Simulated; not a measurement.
# Static dielectric constant and longitudinal phonon frequencies of CaMoO₄ normal to the c axis

CaMoO₄ in its scheelite structure is of interest as a scintillator and as a microwave dielectric. A resonator design needs its static dielectric constant. Infrared reflectivity needs the longitudinal frequencies too, since they mark the upper edges of the reflecting bands. For fields normal to c, four polar modes contribute. I want both results by hand from the computed transverse frequencies and strengths, and I want to know what is lost if each mode is treated as if the others were absent.

## What goes in

| quantity | symbol | value | unit | origin |
| --- | --- | --- | --- | --- |
| volume of the primitive cell | Ω | 148.93 | Å³ | computed [1] |
| electronic dielectric constant along this axis | ε_∞ | 4.154 | – | computed [1] |
| transverse frequency of polar mode 1 | ω_1 | 141.7 | cm⁻¹ | computed [1] |
| oscillator strength of mode 1, the squared mode charge (Σ Z* e/√M)² | S_1 | 0.1452 | e²/u | computed [1] |
| transverse frequency of polar mode 2 | ω_2 | 212.1 | cm⁻¹ | computed [1] |
| oscillator strength of mode 2, the squared mode charge (Σ Z* e/√M)² | S_2 | 0.5589 | e²/u | computed [1] |
| transverse frequency of polar mode 3 | ω_3 | 313.6 | cm⁻¹ | computed [1] |
| oscillator strength of mode 3, the squared mode charge (Σ Z* e/√M)² | S_3 | 0.2913 | e²/u | computed [1] |
| transverse frequency of polar mode 4 | ω_4 | 792.5 | cm⁻¹ | computed [1] |
| oscillator strength of mode 4, the squared mode charge (Σ Z* e/√M)² | S_4 | 2.194 | e²/u | computed [1] |

[1] Computed: unnamed code, DFT PBEsol+D3(BJ), scalar-relativistic, plane waves, PAW; PAW set soft_1.

Constants: e = 1.6022×10⁻¹⁹ C; u = 1.6605×10⁻²⁷ kg; e^2/4πε_0 = 14.4 eV Å; c = 2.9979×10⁸ m/s.

The frequencies, strengths and ε∞ come from one linear-response calculation, whose starting structure was taken from the Crystallography Open Database.

The runs behind the computed values (settings):

| task | program | k mesh | cutoff | occupations | volume an atom (Å³) | gap on the mesh (eV) |
| --- | --- | --- | --- | --- | --- | --- |
| phonons by linear response | unnamed code | 6×6×6 | 420 eV | fixed | 12.411 | 3.36 |

Ω without an index is the cell volume; Ω_j² with an index is a squared frequency.

## The law

I take the modes as harmonic and undamped, which is enough for locating frequencies but makes the band edges too sharp. In a macroscopic field E, a mode with charge p_j obeys

Q̈_j = −ω_j² Q_j + p_j E

and adds p_j Q_j/Ω to the polarisation. Solving at frequency ω and adding the electronic response gives

ε(ω) = ε∞ + Σ Ω_j²/(ω_j² − ω²), with Ω_j² = S_j e²/(ε₀ Ω u)

I keep ε∞ constant because the electronic gap lies far above all phonon energies. The cell is held fixed, but this costs nothing through piezoelectricity: the space group has an inversion centre, so a field causes no piezoelectric strain.

## Strengths as squared wavenumbers

With e²/ε₀ = 4π × 14.400 eV Å, the conversion factor is

K = e²/[ε₀ u Å³ (2πc)²]

K = 4π × 14.400 × 1.6022×10⁻¹⁹ / [1.6605×10⁻²⁷ × 10⁻²⁰ × (2π × 2.9979×10¹⁰)²]

K = 4.9210×10⁷ cm⁻² Å³ u/e²

Here 1.6022×10⁻¹⁹ turns eV into J, 10⁻²⁰ turns Å² into m², and c is in cm/s. Then Ω_j² = K S_j/Ω:

Ω₁² = 4.9210×10⁷ × 0.1452/148.93 = 47980 cm⁻²

Ω₂² = 4.9210×10⁷ × 0.5589/148.93 = 1.847×10⁵ cm⁻²

Ω₃² = 4.9210×10⁷ × 0.2913/148.93 = 96250 cm⁻²

Ω₄² = 4.9210×10⁷ × 2.194/148.93 = 7.249×10⁵ cm⁻²

## The static constant

At ω = 0,

ε(0) = 4.154 + 47980/141.7² + 1.847×10⁵/212.1² + 96250/313.6² + 7.249×10⁵/792.5²

ε(0) = 4.154 + 2.390 + 4.106 + 0.979 + 1.154 = 12.78

The largest ionic term belongs to mode 2, not to the lowest mode. An error of 5 % in ω₂, which is quite possible at this level of theory, would move ε(0) by about 0.4; the same relative error in ω₁ would move it by about 0.2.

## The strongest mode by itself

A longitudinal mode has D = 0 with E not zero, so ε(ω) = 0. If I keep only mode j in the sum, this gives

ω_L² = ω_j² + Ω_j²/ε∞

For mode 4,

ω_L4(alone) = √(792.5² + 7.249×10⁵/4.154) = 895.9 cm⁻¹

The step assumes that mode 4 feels only the field it makes itself. That needs Ω_j²/ε∞ to be small against the spacing of the squared transverse frequencies.

## All four modes in one field

With the full sum, ε rises from −∞ just above one transverse frequency to +∞ just below the next, so there is exactly one zero in each such interval and one above the last. I bracket each zero by a change of sign:

ε(ω) a little below and above each zero (arithmetic):

| zero | ω below (cm⁻¹) | ε | ω above (cm⁻¹) | ε |
| --- | --- | --- | --- | --- |
| 1 | 150.48 | −3.8135 | 154.48 | 2.7146 |
| 2 | 260.43 | −0.49107 | 264.43 | 0.46997 |
| 3 | 358.99 | −0.18935 | 362.99 | 0.17624 |
| 4 | 905.04 | −0.072656 | 909.04 | 0.070282 |

I then halve each bracket repeatedly, keeping the half in which the sign changes, until the first decimal is settled. The zeros are

ω_L1 = 152.5 cm⁻¹

ω_L2 = 262.4 cm⁻¹

ω_L3 = 361.0 cm⁻¹

ω_L4 = 907.0 cm⁻¹

The product of the roots gives the generalised Lyddane-Sachs-Teller relation, which tests the root search against the static sum:

ε(0) = ε∞ Π(ω_L/ω)²

4.154 × (152.5/141.7 × 262.4/212.1 × 361.0/313.6 × 907.0/792.5)² = 12.78

## Against the full calculation

| quantity | model | reference value | unit | model less reference |
| --- | --- | --- | --- | --- |
| strongest mode taken alone, against the diagonalisation of the dynamical matrix with the macroscopic field (longitudinal mode next above it) | 895.9 | 907.0 (a) | cm⁻¹ | −11 (−1.2 %) |
| highest zero of ε(ω), against the diagonalisation of the dynamical matrix with the macroscopic field | 907.0 | 907.0 (a) | cm⁻¹ | 0 (+0.0 %) |
| static dielectric constant, against the relaxed-ion tensor of the same run | 12.78 | 12.78 (a) | – | 0 (+0.0 %) |

(a) Full calculation, as in [1].

The reference is the same linear-response run that my inputs come from. The two exact agreements therefore confirm units and bookkeeping, not the crystal's measured properties. The informative line is the isolated mode, which falls 11 cm⁻¹ short.

The other three modes account for this. Near 900 cm⁻¹ they are driven above their resonances and respond against the field, so their terms in ε are negative. Their Ω_j² add up to about 3.3×10⁵ cm⁻²; divided by roughly 8×10⁵ cm⁻², they take about 0.4 off ε∞. Mode 4 is then screened about a tenth less, which raises its squared frequency by about 2×10⁴ cm⁻² and the frequency itself by about 10 cm⁻¹. That is the whole miss.

The lower modes fare worse. For mode 2, Ω₂²/ε∞ is about as large as ω₂² itself, so the isolated formula raises the frequency by nearly √2, to roughly 300 cm⁻¹, where the coupled result is 262.4 cm⁻¹. Its Ω₂²/ε∞ is also comparable with the distance in squared frequency to mode 3, so the condition for treating it alone is broken. For mode 1 the isolated formula is again too high, roughly 180 cm⁻¹ against 152.5 cm⁻¹; for mode 3 it is too low, roughly 350 cm⁻¹ against 361.0 cm⁻¹.

Against a real crystal, other errors matter as much. Semilocal functionals tend to overestimate ε∞; an excess of a tenth would put ω_L4 too low by about 10 cm⁻¹. An error of a few per cent in ω₄ would shift it by some 20 cm⁻¹.

## What this says about CaMoO₄

In scheelites the highest of these modes is a stretching of the stiff Mo–O bonds within the tetrahedra, while the lower ones bend the tetrahedra, turn them, or move them as units against the calcium ions. The stretching mode carries about two thirds of the total strength, yet it gives only 1.154 of ε(0), because the bonds yield little to a static field. The two softest modes supply about three quarters of the ionic part.

The wide gap below the stretching mode is also why treating it alone costs only 1.2 %. The soft modes have no such separation: the field they share mixes them, and assigning each longitudinal frequency to one transverse partner is only a convention. For this crystal the isolated formula is a fair estimate for the top band, but the lower bands need the zeros of the full ε(ω).

Measured cost of this study's runs, whether or not they are used above (PBEsol+D3(BJ), CaMoO4, 12 atoms, k-mesh 6×6×6, cutoff 420 eV), all on 4 threads of Intel Xeon at 2.50GHz (Skylake/Cascade Lake), shared host:

| run | runs | wall time |
| --- | --- | --- |
| cell relaxation | 2 | 49 s to 1.9 min each |
| DFPT phonons | 1 | 18 min |
